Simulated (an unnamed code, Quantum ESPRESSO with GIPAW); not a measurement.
# A simulated 11B 3Q-MAS spectrum of AlB3H12O12

The structure was built from a prototype and need not be the compound's stable phase.

The model is AlB3H12O12, made from AlH3O3: 3 of 4 Al replaced by B at random, relaxed by DFT; shifts by GIPAW (PBE, against BF3·OEt2), field gradients by PAW. The triple-quantum MAS spectrum is simulated at 20 T (273.3 MHz, spin 3/2), sheared, with both axes in ppm so that δ_F1 = δ_iso − (10/17) δ_QIS and the centre of gravity δ_F2 = δ_iso + δ_QIS.

```
ridge  atoms  δ_F1 (ppm)  δ_F2 (ppm)
    1      1       18.74       15.66
    2      1        4.47        3.58
    3      1        1.36        1.16
```

Q: What are the isotropic shift and the quadrupolar product behind each ridge?

δ_iso = (17 δ_F1 + 10 δ_F2) / 27 and δ_QIS = (17/27)(δ_F2 − δ_F1) = −25000 (P_Q/ν0)² ppm, with P_Q = |C_Q| (1 + η²/3)^½.

```
ridge  δ_iso (ppm)  P_Q (MHz)  surroundings in the model  mean bond (Å)  bridge angle (°)
    1         17.6       2.41                       B[3]          1.385               131
    2          4.1       1.29                       B[4]          1.496               135
    3          1.3       0.62                       B[4]          1.487               144
```

The last columns come from the model and can't be read from the spectrum alone. By surroundings the 11B shifts are B[3]: 17.6; B[4]: 1.3 to 4.1 ppm. This is a single arrangement with periodic repeats, not an average over the disorder. The k mesh (2×2×2, shifted) is coarse and was not converged for this cell. The reference line of 11B has a scatter of 0.19 ppm.

Measured cost of this study's runs, whether or not they are used above (PBE, AlB3H12O12, 28 atoms), on shared hosts:

| program | run | k-mesh | cutoff | hardware | wall time |
| --- | --- | --- | --- | --- | --- |
| unnamed code | SCF and fields at the nuclei | 3×3×3 | 420 eV | 4 threads of Arm Neoverse V2 | 10 s |

Each time is that of one step. Some steps read the files of earlier runs, which need not all be listed here.

[Logs are printed without paths, hosts, clocks, repeated set-up lines and the standing remarks that a program may print on its own settings, such as how far it seeks lower states.]

[Hosts, paths, dates, database ids (printed as entryN), source tags and the programs' standing remarks are cut or masked in the printed files.]

[Where a shifted k mesh is named, it is that of the shielding runs; field gradients and relaxations by the unnamed code can have run on the unshifted mesh.]

[This study's Quantum ESPRESSO runs used a patched development version (8.0dev).]
